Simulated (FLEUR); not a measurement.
# Magnetic state of EuSe from several starts, part 2 of 3

Does EuSe prefer parallel or opposed moments?

FLEUR MaX-R8.1; LDA (VWN) with U = 6.7 eV, J = 0.7 eV on Eu f; all-electron FLAPW, Dirac cores, scalar-relativistic bands.

So far, largest spin moment in the muffin-tin sphere (μB): step 2 (start 1: ferro +) 6.96.

## 3. Start 2: antiferro q=(0,0,1/2) +-

Another pattern of signs weighs the neighbour shells otherwise.

This order needs a doubled cell of 4 atoms. The mesh is halved along the doubled vector, so that both cells sample the same points. The k list default-1 (kpts.xml, not shown) is a Γ-centred 6×6×3 mesh.

File inp.xml:

```
<?xml version="1.0" encoding="UTF-8" standalone="no"?>
<fleurInput fleurInputVersion="0.39">
   <comment>
      EuSe
   </comment>
   <calculationSetup>
      <cutoffs Kmax="3.6" Gmax="10.8" GmaxXC="10.8" numbands="0"/>
      <scfLoop itmax="130" minDistance="0.0001" maxIterBroyd="15" imix="Anderson" alpha="0.05" precondParam="0.0" spinf="2.0" sdNocoIR="T"/>
      <coreElectrons ctail="T" frcor="F" kcrel="0" coretail_lmax="0"/>
      <xcFunctional name="vwn" relativisticCorrections="F"/>
      <magnetism jspins="2"/>
      <soc l_soc="F" theta="0.0" phi="0.0" spav="F"/>
      <expertModes spex="0" secvar="F"/>
      <geometryOptimization l_f="F" forcealpha="1.0" forcemix="BFGS" epsdisp="0.00001" epsforce="0.00001"/>
      <ldaU l_linMix="F" mixParam="0.05" spinf="1.0"/>
   </calculationSetup>
   <cell>
      <bzIntegration valenceElectrons="66.0" mode="hist" fermiSmearingEnergy="0.00293995">
         <kPointListSelection listName="default-1"/>
         <xi:include xmlns:xi="http://www.w3.org/2001/XInclude" href="kpts.xml"> </xi:include>
      </bzIntegration>
      <xi:include xmlns:xi="http://www.w3.org/2001/XInclude" href="sym.xml"> </xi:include>
      <bulkLattice scale="1.0">
         <bravaisMatrix>
            <row-1>    0.0000000000000000     5.8496472186992996     5.8496472186992996</row-1>
            <row-2>    5.8496472186992996     0.0000000000000000     5.8496472186992996</row-2>
            <row-3>   11.6992944373985992    11.6992944373985992     0.0000000000000000</row-3>
         </bravaisMatrix>
      </bulkLattice>
   </cell>
   <atomSpecies>
      <species name="Europium (7.000" element="Eu" atomicNumber="63">
         <mtSphere radius="2.8" gridPoints="925" logIncrement="0.014"/>
         <atomicCutoffs lmax="10" lnonsphr="8"/>
         <electronConfig flipSpins="F">
            <coreConfig>(1s1/2) (2s1/2) (2p1/2) (2p3/2) (3s1/2) (3p1/2) (3p3/2) (4s1/2) (3d3/2) (3d5/2) (4p1/2) (4p3/2) (4d3/2) (4d5/2)</coreConfig>
            <valenceConfig>(5s1/2) (5p1/2) (5p3/2) (6s1/2) (4f5/2) (4f7/2)</valenceConfig>
            <stateOccupation state="(4f5/2)" spinUp="3.0" spinDown="0.0"/>
            <stateOccupation state="(4f7/2)" spinUp="4.0" spinDown="0.0"/>
         </electronConfig>
         <energyParameters s="6" p="6" d="5" f="4"/>
         <ldaU l="3" U="6.7" J="0.7" l_amf="F"/>
         <lo type="SCLO" l="0" n="5" eDeriv="0"/>
         <lo type="SCLO" l="1" n="5" eDeriv="0"/>
      </species>
      <species name="Europium (-7.000" element="Eu" atomicNumber="63">
         <mtSphere radius="2.8" gridPoints="925" logIncrement="0.014"/>
         <atomicCutoffs lmax="10" lnonsphr="8"/>
         <electronConfig flipSpins="F">
            <coreConfig>(1s1/2) (2s1/2) (2p1/2) (2p3/2) (3s1/2) (3p1/2) (3p3/2) (4s1/2) (3d3/2) (3d5/2) (4p1/2) (4p3/2) (4d3/2) (4d5/2)</coreConfig>
            <valenceConfig>(5s1/2) (5p1/2) (5p3/2) (6s1/2) (4f5/2) (4f7/2)</valenceConfig>
            <stateOccupation state="(4f5/2)" spinUp="0.0" spinDown="3.0"/>
            <stateOccupation state="(4f7/2)" spinUp="0.0" spinDown="4.0"/>
         </electronConfig>
         <energyParameters s="6" p="6" d="5" f="4"/>
         <ldaU l="3" U="6.7" J="0.7" l_amf="F"/>
         <lo type="SCLO" l="0" n="5" eDeriv="0"/>
         <lo type="SCLO" l="1" n="5" eDeriv="0"/>
      </species>
      <species name="Selenium (Se)" element="Se" atomicNumber="34">
         <mtSphere radius="2.8" gridPoints="925" logIncrement="0.014"/>
         <atomicCutoffs lmax="10" lnonsphr="8"/>
         <electronConfig flipSpins="F">
            <coreConfig>(1s1/2) (2s1/2) (2p1/2) (2p3/2) (3s1/2) (3p1/2) (3p3/2)</coreConfig>
            <valenceConfig>(4s1/2) (3d3/2) (3d5/2) (4p1/2) (4p3/2)</valenceConfig>
            <stateOccupation state="(4p1/2)" spinUp="0.666667" spinDown="0.666667"/>
            <stateOccupation state="(4p3/2)" spinUp="1.333333" spinDown="1.333333"/>
         </electronConfig>
         <energyParameters s="4" p="4" d="3" f="4"/>
      </species>
   </atomSpecies>
   <atomGroups>
      <atomGroup species="Europium (7.000">
         <relPos label="                   1">.0000000000 .0000000000 .0000000000</relPos>
         <force calculate="T" relaxXYZ="TTT"/>
      </atomGroup>
      <atomGroup species="Europium (-7.000">
         <relPos label="                   2">.0000000000 .0000000000 1.000/2.000</relPos>
         <force calculate="T" relaxXYZ="TTT"/>
      </atomGroup>
      <atomGroup species="Selenium (Se)">
         <relPos label="                   3">1.000/2.000 1.000/2.000 1.000/4.000</relPos>
         <relPos label="                   4">1.000/2.000 1.000/2.000 -1.000/4.000</relPos>
         <force calculate="T" relaxXYZ="TTT"/>
      </atomGroup>
   </atomGroups>
   <output dos="F" band="F" slice="F">
      <bandDOS minEnergy="-.5*Htr" maxEnergy="0.5*Htr" sigma="0.015" storeEVData="T"/>
      <plotting iplot="0" polar="F">
         <plot TwoD="T" vec1="  1.0  0.0  0.0" vec2="  0.0  1.0  0.0" vec3="  0.0  0.0  1.0" zero="  0.0  0.0  0.0" file="plot"/>
      </plotting>
      <moessbauerParams electricFieldGradient="F" isomerShift="F" coreHyperfine="F" valenceHyperfine="F"/>
   </output>
</fleurInput>
```

File crystal.txt:

```
EuSe
&input film=F cartesian=F /
0.00000000000  3.09550000000  3.09550000000
3.09550000000  0.00000000000  3.09550000000
6.19100000000  6.19100000000  0.00000000000
1.8897261246
1.0 1.0 1.0

4
63 0.00000000000  0.00000000000  0.00000000000 : 7.000
63 0.00000000000  0.00000000000  0.50000000000 : -7.000
34 0.50000000000  0.50000000000  0.25000000000
34 0.50000000000  0.50000000000  0.75000000000

&kpt div1=6 div2=6 div3=3 gamma=T /
```

Started as:

```bash
> OMP_NUM_THREADS=1 inpgen -f crystal.txt > inpgen.log  # inp.xml is then edited as shown
> OMP_NUM_THREADS=1 mpirun -n 4 fleur_MPI > fleur.log
```

Log:

```text
[banner, memory and clock lines left out]
Welcome to FLEUR        (www.flapw.de)
      MaX-Release 8.1          (www.max-centre.eu)

 ========== k-point set info ==========
 Selected k-point list: default-1
 k-point list type: mesh
 0 x 0 x 0
 Number of k points: 36

 ------------Calculation Setup---------------------------
 Number of PE/node        :            4
 Number of OMP-threads    :            1
 k-points in parallel     :            4
 pe's per k-point         :            1
 No of k-point loops      :            9
 Eigenvalue solver        :       lapack
 Number of basis functions:          687
 Approximate size of matrices (H+S) per k-point:         0.007 GB
 Iteration:     1   Distance:       5.06625832 me/bohr^3
 Iteration:     2   Distance:       4.64176492 me/bohr^3
 Iteration:     3   Distance:       2.32340982 me/bohr^3
 Iteration:     4   Distance:       1.04932822 me/bohr^3
 Iteration:     5   Distance:       0.97610047 me/bohr^3
 Iteration:     6   Distance:       0.38214322 me/bohr^3
 Iteration:     7   Distance:       0.19579613 me/bohr^3
 Iteration:     8   Distance:       0.05508925 me/bohr^3
 Iteration:     9   Distance:       0.01130597 me/bohr^3
 Iteration:    10   Distance:       0.01192544 me/bohr^3
 Iteration:    11   Distance:       0.00207941 me/bohr^3
 Iteration:    12   Distance:       0.00102664 me/bohr^3
 Iteration:    13   Distance:       0.00021034 me/bohr^3
 Iteration:    14   Distance:       0.00003045 me/bohr^3

 ********************************************************************
 Run finished successfully
 Stop message:
   all done
 ********************************************************************

--- out.xml (last complete iteration) ---
<iteration numberForCurrentRun="   14" overallNumber="   14">
         [... left out ...]
         <bandgap value="1.9153001118" units="eV"/>
         <sumValenceSingleParticleEnergies value="-37.1127529582" units="Htr"/>
         <FermiEnergy value="0.1970758045" units="Htr"/>
         <valenceDensity>
            <mtCharges spin="1">
               <mtCharge atomType="1" total="11.0580580" s="1.0421785" p="2.9324953" d="0.1725575" f="6.9086187"/>
               <mtCharge atomType="2" total="4.0922873" s="1.0336947" p="2.9026080" d="0.1375120" f="0.0162822"/>
               <mtCharge atomType="3" total="7.7995608" s="0.8954625" p="1.8933944" d="5.0043080" f="0.0043840"/>
            </mtCharges>
            <mtCharges spin="2">
               <mtCharge atomType="1" total="4.0922873" s="1.0336947" p="2.9026080" d="0.1375120" f="0.0162822"/>
               <mtCharge atomType="2" total="11.0580580" s="1.0421785" p="2.9324953" d="0.1725575" f="6.9086187"/>
               <mtCharge atomType="3" total="7.7995608" s="0.8954625" p="1.8933944" d="5.0043080" f="0.0043840"/>
            </mtCharges>
            <spinDependentCharge spin="1" total="33.0000000" interstitial="2.2505332" mtSpheres="30.7494668"/>
            <spinDependentCharge spin="2" total="33.0000000" interstitial="2.2505332" mtSpheres="30.7494668"/>
            <totalCharge value="66.0000000000"/>
         </valenceDensity>
         [... left out ...]
         <magneticMomentsInMTSpheres units="muBohr">
            <globalMagMoment atomType="1" vec="0.00000   0.00000   6.96577"/>
            <localMagMoment atomType="1" vec="0.00000   0.00000   6.96577"/>
            <globalMagMoment atomType="2" vec="0.00000   0.00000  -6.96577"/>
            <localMagMoment atomType="2" vec="0.00000   0.00000  -6.96577"/>
            <globalMagMoment atomType="3" vec="0.00000   0.00000   0.00000"/>
            <localMagMoment atomType="3" vec="0.00000   0.00000   0.00000"/>
         </magneticMomentsInMTSpheres>
         [... left out ...]
         <totalEnergy value="   -26544.7041133496" units="Htr">
            <sumOfEigenvalues value="   -16148.8608671970">
               <coreElectrons value="-16111.7481142388"/>
               <valenceElectrons value="-37.1127529582"/>
            </sumOfEigenvalues>
            <densityCoulombPotentialIntegral value="-43844.2794675686"/>
            <densityEffectivePotentialIntegral value="-44696.3805467470"/>
            <chargeDenXCDenIntegral value="-642.4571920242"/>
            <FockExchangeEnergyValence value="0.0000000000"/>
            <FockExchangeEnergyCore value="0.0000000000"/>
         [... left out ...]
            <dftUCorrection value="-1.5034501516"/>
            <tkbTimesEntropy value="0.0000000000"/>
            <freeEnergy value="-26544.7041133496"/>
            <extrapolationTo0K value="-26544.7041133496"/>
         </totalEnergy>
         [... left out ...]
         <ldaUDensityMatrixConvergence>
            <distance spin="1" distance="0.000000"/>
            <distance spin="2" distance="0.000000"/>
         </ldaUDensityMatrixConvergence>
         <densityConvergence units="me/bohr^3">
            <chargeDensity spin="1" distance="0.0000163996"/>
            <chargeDensity spin="2" distance="0.0000164131"/>
            <overallChargeDensity distance="0.0000304515"/>
            <spinDensity distance="0.0000122221"/>
         </densityConvergence>
      </iteration>
```

Run time: 32 s. Hardware: 4 MPI ranks of AMD EPYC 9R45, shared host; peak memory 0.53 GiB.

Spin moment in the muffin-tin sphere by atom:

```csv
atom,spin moment in the muffin-tin sphere (μB)
Eu1,6.97
Eu2,-6.97
Se3,0.00
Se4,0.00
```

Numbers from this step:

- free energy: -722318.1964 eV
- program's band gap on this mesh (in a metal only a level spacing): 1.915 eV
- magnetization: 0 μB
- final state: antiferromagnetic

It lies 1.47 meV a seeded atom under the first start, and its largest moment is 6.97 μB against 6.96 μB.

## 4. Order 3, typed as antiferro q=(0,1/2,1/2) +-

Reversing part of the moments tests the sign of the couplings between them.

The cell is doubled to 4 atoms to hold this order. The mesh is halved along the doubled vector, so that both cells sample the same points. The k list default-1 (kpts.xml, not shown) is a Γ-centred 6×3×6 mesh.

inp.xml, as its differences from that of step 3:

```diff
@@ -25,4 +25,4 @@
             <row-1>    0.0000000000000000     5.8496472186992996     5.8496472186992996</row-1>
-            <row-2>    5.8496472186992996     0.0000000000000000     5.8496472186992996</row-2>
-            <row-3>   11.6992944373985992    11.6992944373985992     0.0000000000000000</row-3>
+            <row-2>   11.6992944373985992     0.0000000000000000    11.6992944373985992</row-2>
+            <row-3>   11.6992944373985992     5.8496472186992996     5.8496472186992996</row-3>
          </bravaisMatrix>
@@ -77,3 +77,3 @@
       <atomGroup species="Europium (-7.000">
-         <relPos label="                   2">.0000000000 .0000000000 1.000/2.000</relPos>
+         <relPos label="                   2">.0000000000 1.000/2.000 .0000000000</relPos>
          <force calculate="T" relaxXYZ="TTT"/>
@@ -81,4 +81,7 @@
       <atomGroup species="Selenium (Se)">
-         <relPos label="                   3">1.000/2.000 1.000/2.000 1.000/4.000</relPos>
-         <relPos label="                   4">1.000/2.000 1.000/2.000 -1.000/4.000</relPos>
+         <relPos label="                   3">1.000/2.000 .0000000000 1.000/2.000</relPos>
+         <force calculate="T" relaxXYZ="TTT"/>
+      </atomGroup>
+      <atomGroup species="Selenium (Se)">
+         <relPos label="                   4">1.000/2.000 1.000/2.000 1.000/2.000</relPos>
          <force calculate="T" relaxXYZ="TTT"/>
```

File crystal.txt:

```
EuSe
&input film=F cartesian=F /
0.00000000000  3.09550000000  3.09550000000
6.19100000000  0.00000000000  6.19100000000
6.19100000000  3.09550000000  3.09550000000
1.8897261246
1.0 1.0 1.0

4
63 0.00000000000  0.00000000000  0.00000000000 : 7.000
63 0.00000000000  0.50000000000  0.00000000000 : -7.000
34 0.50000000000  0.00000000000  0.50000000000
34 0.50000000000  0.50000000000  0.50000000000

&kpt div1=6 div2=3 div3=6 gamma=T /
```

Log:

```text
[banner, memory and clock lines left out]
Welcome to FLEUR        (www.flapw.de)
      MaX-Release 8.1          (www.max-centre.eu)

 ========== k-point set info ==========
 Selected k-point list: default-1
 k-point list type: mesh
 0 x 0 x 0
 Number of k points: 36

 [... set-up left out ...]
 Iteration:     1   Distance:       5.06863901 me/bohr^3
 Iteration:     2   Distance:       4.64377247 me/bohr^3
 Iteration:     3   Distance:       2.32432553 me/bohr^3
 Iteration:     4   Distance:       1.04933320 me/bohr^3
 Iteration:     5   Distance:       0.97618477 me/bohr^3
[...]
[... left out ...]
            <freeEnergy value="-26544.7038457801"/>
            <extrapolationTo0K value="-26544.7038457801"/>
         </totalEnergy>
         [... left out ...]
         <ldaUDensityMatrixConvergence>
            <distance spin="1" distance="0.000000"/>
            <distance spin="2" distance="0.000000"/>
         </ldaUDensityMatrixConvergence>
         <densityConvergence units="me/bohr^3">
            <chargeDensity spin="1" distance="0.0000153358"/>
            <chargeDensity spin="2" distance="0.0000153358"/>
            <overallChargeDensity distance="0.0000280606"/>
            <spinDensity distance="0.0000123833"/>
         </densityConvergence>
      </iteration>
```

The job ended after 37 s (4 MPI ranks; peak memory 0.52 GiB; 2.5 min of CPU time).

Spin moment in the muffin-tin sphere by atom:

```csv
atom,spin moment in the muffin-tin sphere (μB)
Eu1,6.96
Eu2,-6.96
Se3,0.02
Se4,-0.02
```

This step gave:

```
free energy                                                       : -722318.1891 eV
program's band gap on this mesh (in a metal only a level spacing) : 1.848 eV
magnetization                                                     : 0 μB
final state                                                       : antiferromagnetic
```

It lies 2.17 meV a seeded atom over the first start, and its largest moment is 6.96 μB against 6.96 μB.

## 5. The states side by side

Free energies are divided by the number of seeded atoms, so that cells of unlike size compare. Wavevectors q in the names are fractions of the primitive cell's reciprocal vectors.

Orders:

```csv
start,final state,typed order kept,energy over the lowest (meV a seeded atom),largest sphere moment (μB),net moment (μB a primitive cell),mesh matched,CPU time (s)
ferro +,"ferromagnetic, with opposed induced moments",yes,1.473,6.957,7,yes,24.12
"antiferro q=(0,0,1/2) +-",antiferromagnetic,yes,0,6.966,0,yes,126.7
"antiferro q=(0,1/2,1/2) +-",antiferromagnetic,yes,3.64,6.957,0,yes,147.5
```

(Part 2 of 3 ends here.)

[Logs and program files are shortened in this print: banners, set-up blocks, solver, clock and traceback lines can be left out without a mark of their own.]

[Logs are printed without paths, hosts, clocks, repeated set-up lines and the standing remarks that a program may print on its own settings, such as how far it seeks lower states.]

[Hosts, paths, dates, database ids (printed as entryN), source tags and the programs' standing remarks are cut or masked in the printed files.]

[Where a cell is said to come from a database of computed structures, the database is the Materials Project.]
